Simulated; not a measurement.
## CaMn2Bi2: which magnetic order is lowest

Aim: find out whether CaMn2Bi2 carries moments, and which collinear order costs least.

Main program and level: unnamed code; PBEsol; plane-wave spin-polarised DFT, collinear, PAW, self-consistent single point; PAW set soft_1.

**What experiment says.**

“Metallic behavior induced by potassium doping of the trigonal antiferromagnetic insulator EuMn2As2” (2016, arxiv:1606.03969) quotes from earlier work for CaMn2Bi2, trigonal CaAl2Si2-type (bulk crystal): moment (ordered moment per Mn) 3.85 μB [literature value compiled in a comparison table].

Most raw output is cut from this account.

### Step 1. The structure

Symmetry: P-3m1, No. 164, trigonal system. The conventional cell has a = 4.626 Å, b = 4.626 Å, c = 7.729 Å, α = 90.00°, β = 90.00°, γ = 120.00°. Nearest to Ca lie 6 Bi at 3.29 Å. Nearest to Mn lie 4 Bi at 2.86 to 2.87 Å. Bi has 4 Mn at 2.86 to 2.87 Å and 3 Ca at 3.29 Å nearest. Farther neighbours are not listed.

### Step 2. Order 1, typed as ferro ++

The first start has every moment pointing the same way.

input.yaml reads:

```yaml
crystal:
  lattice:
    - [4.6263818529, 0.0, 0.0]
    - [-2.3131909265, 4.0065642123, 0.0]
    - [0.0, 0.0, 7.728792]
  atoms:
    - { symbol: Ca, position: [0.0, 0.0, 0.0] }
    - { symbol: Mn, position: [0.66666667, 0.33333333, 0.620735], spin: 3.5 }
    - { symbol: Mn, position: [0.33333333, 0.66666667, 0.379265], spin: 3.5 }
    - { symbol: Bi, position: [0.66666667, 0.33333333, 0.248809] }
    - { symbol: Bi, position: [0.33333333, 0.66666667, 0.751191] }
magnetization:
  spin_polarized: true
kpoints:
  mp_grid: { grid: [10, 10, 6] }
hamiltonian:
  xc: pbesol
  pseudopotentials: { kind: paw, paw: { folder: soft_1 }, xc_functional: pbe }
scf:
  occupations: { method: fermi_dirac, width: 0.1 }
  lower_state_search: "off"
checkpoint:
  write: ground.run
  compress: false
  write_wavefunctions: false
  write_every: 100000
```

Command:

```console
dft run input.yaml --threads 4 --pin off --max-ram 8192MiB --backend cpu --events-out ev --progress --plain --runs-dir out
```

Elapsed: 19 s, on 4 threads of Arm Neoverse V2, shared host; peak memory 0.88 GiB.

Site moment by atom:

```
atom  site moment (μB)
 Ca1              0.06
 Mn2              4.14
 Mn3              4.14
 Bi4             -0.01
 Bi5             -0.01
```

The run ends ferromagnetic, with moments up to 4.14 μB.

### Step 3. Run 2 (antiferro +−)

Now an order with opposed moments, at the same cutoff and smearing.

Edit input.yaml of step 2 so:

```diff
@@ -8,3 +8,3 @@
     - { symbol: Mn, position: [0.66666667, 0.33333333, 0.620735], spin: 3.5 }
-    - { symbol: Mn, position: [0.33333333, 0.66666667, 0.379265], spin: 3.5 }
+    - { symbol: Mn, position: [0.33333333, 0.66666667, 0.379265], spin: -3.5 }
     - { symbol: Bi, position: [0.66666667, 0.33333333, 0.248809] }
```

The job ended after 29 s (4 threads; peak memory 0.89 GiB).

Site moment by atom:

```
atom  site moment (μB)
 Ca1              0.00
 Mn2              4.10
 Mn3             -4.10
 Bi4              0.00
 Bi5              0.00
```

The run ends antiferromagnetic, with moments up to 4.10 μB, 88.6 meV an atom below the first run in free energy.

### Step 4. Start 3: antiferro q=(0,0,1/2) +−+−

Wavevectors q are in fractions of the reciprocal vectors of the first cell as typed.

The cell is doubled to 10 atoms to hold this order.

input.yaml, the sections that differ from step 3:

```yaml
crystal:
  lattice:
    - [4.6263818529, 0.0, 0.0]
    - [-2.3131909265, 4.0065642123, 0.0]
    - [0.0, 0.0, 15.457584]
  atoms:
    - { symbol: Ca, position: [0.0, 0.0, 0.0] }
    - { symbol: Ca, position: [0.0, 0.0, 0.5] }
    - { symbol: Mn, position: [0.66666667, 0.33333333, 0.3103675], spin: 3.5 }
    - { symbol: Mn, position: [0.66666667, 0.33333333, 0.8103675], spin: -3.5 }
    - { symbol: Mn, position: [0.33333333, 0.66666667, 0.1896325], spin: 3.5 }
    - { symbol: Mn, position: [0.33333333, 0.66666667, 0.6896325], spin: -3.5 }
    - { symbol: Bi, position: [0.66666667, 0.33333333, 0.1244045] }
    - { symbol: Bi, position: [0.66666667, 0.33333333, 0.6244045] }
    - { symbol: Bi, position: [0.33333333, 0.66666667, 0.3755955] }
    - { symbol: Bi, position: [0.33333333, 0.66666667, 0.8755955] }
kpoints:
  mp_grid: { grid: [10, 10, 3] }
# magnetization, hamiltonian, scf, checkpoint: as in step 3
```

Wall time 17 s (4 threads); peak memory 1.5 GiB; 67 s of CPU time.

Site moment by atom:

```
atom  site moment (μB)
 Ca1              0.00
 Ca2              0.00
 Mn3              4.13
 Mn4             -4.13
 Mn5              4.13
 Mn6             -4.13
 Bi7             -0.02
 Bi8              0.02
 Bi9             -0.02
Bi10              0.02
```

The run ends antiferromagnetic, with moments up to 4.13 μB, 5.17 meV an atom below the first run in free energy.

### Step 5. Run 4 (antiferro q=(0,0,1/2) +−−+)

A self-consistent run from these starting moments shows which magnetic state they lead to.

This order needs a doubled cell of 10 atoms.

Edit input.yaml of step 4 so:

```diff
@@ -10,4 +10,4 @@
     - { symbol: Mn, position: [0.66666667, 0.33333333, 0.8103675], spin: -3.5 }
-    - { symbol: Mn, position: [0.33333333, 0.66666667, 0.1896325], spin: 3.5 }
-    - { symbol: Mn, position: [0.33333333, 0.66666667, 0.6896325], spin: -3.5 }
+    - { symbol: Mn, position: [0.33333333, 0.66666667, 0.1896325], spin: -3.5 }
+    - { symbol: Mn, position: [0.33333333, 0.66666667, 0.6896325], spin: 3.5 }
     - { symbol: Bi, position: [0.66666667, 0.33333333, 0.1244045] }
```

Run time: 19 s. Hardware: 4 threads; peak memory 1.6 GiB; 74 s of CPU time.

The run ends antiferromagnetic, with moments up to 4.10 μB, 85.7 meV an atom below the first run in free energy.

### Step 6. Start 5: antiferro q=(0,1/2,0) +−+−

The cell is doubled to 10 atoms to hold this order.

This run holds the same structure in another cell (b 4.626 → 9.253 Å, c 15.458 → 7.729 Å).

input.yaml, the sections that differ from step 5:

```yaml
crystal:
  lattice:
    - [4.6263818529, 0.0, 0.0]
    - [-4.626381853, 8.0131284246, 0.0]
    - [0.0, 0.0, 7.728792]
  atoms:
    - { symbol: Ca, position: [0.0, 0.0, 0.0] }
    - { symbol: Ca, position: [0.0, 0.5, 0.0] }
    - { symbol: Mn, position: [0.66666667, 0.166666665, 0.620735], spin: 3.5 }
    - { symbol: Mn, position: [0.66666667, 0.666666665, 0.620735], spin: -3.5 }
    - { symbol: Mn, position: [0.33333333, 0.333333335, 0.379265], spin: 3.5 }
    - { symbol: Mn, position: [0.33333333, 0.833333335, 0.379265], spin: -3.5 }
    - { symbol: Bi, position: [0.66666667, 0.166666665, 0.248809] }
    - { symbol: Bi, position: [0.66666667, 0.666666665, 0.248809] }
    - { symbol: Bi, position: [0.33333333, 0.333333335, 0.751191] }
    - { symbol: Bi, position: [0.33333333, 0.833333335, 0.751191] }
kpoints:
  mp_grid: { grid: [10, 5, 6] }
# magnetization, hamiltonian, scf, checkpoint: as in step 5
```

The job ended after 50 s (4 threads; peak memory 2.8 GiB).

The run ends antiferromagnetic, with moments up to 4.10 μB, 51.5 meV an atom below the first run in free energy.

### Step 7. The states side by side

Lowest of the starts tried; no proof of the ground state. Ranking, by row:

```
               typed order        final state  order kept  energy over the lowest (meV an atom)  energy (meV a magnetic atom)  largest moment (μB)  net moment (μB a cell)  atoms
              antiferro +-  antiferromagnetic         yes                                     0                             0                4.096                       0      5
antiferro q=(0,0,1/2) +--+  antiferromagnetic         yes                                 2.925                         7.313                4.101                       0     10
antiferro q=(0,1/2,0) +-+-  antiferromagnetic         yes                                 37.12                         92.81                4.097                       0     10
antiferro q=(0,0,1/2) +-+-  antiferromagnetic         yes                                 83.47                         208.7                4.127                       0     10
                  ferro ++      ferromagnetic         yes                                 88.65                         221.6                4.144                   9.039      5
```

### Step 8. Do the couplings give these energies?

Couplings from a run on the lowest state (constrained moments), for some of the shells:

```
 pair  distance (Å)  mean J (meV)  range within the shell (meV)
Mn–Mn          3.26         -29.2                             0
Mn–Mn          4.63         -6.60                             0
Mn–Mn          5.66         -1.23                             0
Mn–Mn          6.44        -0.293                             0
Mn–Mn          7.31         0.547                             0
Mn–Mn          7.73        -0.300                             0
Mn–Mn          7.93         -1.55                             0
Mn–Mn          8.01         0.384                             0
```

With E = −Σ J e·e over ordered pairs, summed pair by pair out to 11.79 Å, the orders cost (meV a magnetic atom):

```
               typed order  self-consistent  from the couplings
              antiferro +-              0.0                 0.0
antiferro q=(0,0,1/2) +--+              7.3                 7.7
antiferro q=(0,1/2,0) +-+-             92.8                62.0
antiferro q=(0,0,1/2) +-+-            208.7               168.4
                  ferro ++            221.6               190.0
```

### Step 9. Summary of results

- lowest state found: antiferromagnetic (typed antiferro +−)
- largest site moment in that state: 4.10 μB
- net moment a cell in that state: 0 μB
- next state: antiferromagnetic, 7.31 meV a magnetic atom higher

**Reading.** Of the runs that finished, the antiferromagnetic state from the start «antiferro +−» lies lowest, with moments up to 4.10 μB, 7.3 meV a magnetic atom below the next, another antiferromagnetic state. The moments on Mn change by no more than 2 % between the orders, so they keep their size. The couplings rank the orders as the self-consistent runs do; the largest miss is 40.3 meV, on an order at 209 meV.

To bear in mind: Only free energies at a smearing of 0.1 eV are compared; with states at the Fermi level the differences shift at zero width. Only the starts of this study were tried; further patterns, canted and longer-period orders are not in the ranking. Computed site moments are spin alone, inside a sphere; measured ones hold the orbital part as well. The cell is a computed entry of a database, at its computed volume; whether it is the phase that this substance takes at low temperature was not checked, so the results belong to this structure alone. The program's own search for lower states was off in the run that this rests on.

Computed beside measured:

| quantity | measured | PBEsol |
| --- | --- | --- |
| moment (Mn) (μB) | 3.85 | 4.10 (+6.4 %) |

Measured values from arxiv:1606.03969 (2016).

How well it matches: The moment is off by +6.4 %. No cell relaxation is part of this session.

[Logs and program files are shortened in this print: banners, set-up blocks, solver, clock and traceback lines can be left out without a mark of their own.]

[Logs are printed without paths, hosts, clocks, repeated set-up lines and the standing remarks that a program may print on its own settings, such as how far it seeks lower states.]

[Hosts, paths, dates, database ids (printed as entryN), source tags and the programs' standing remarks are cut or masked in the printed files.]

[Where a cell is said to come from a database of computed structures, the database is the Materials Project.]
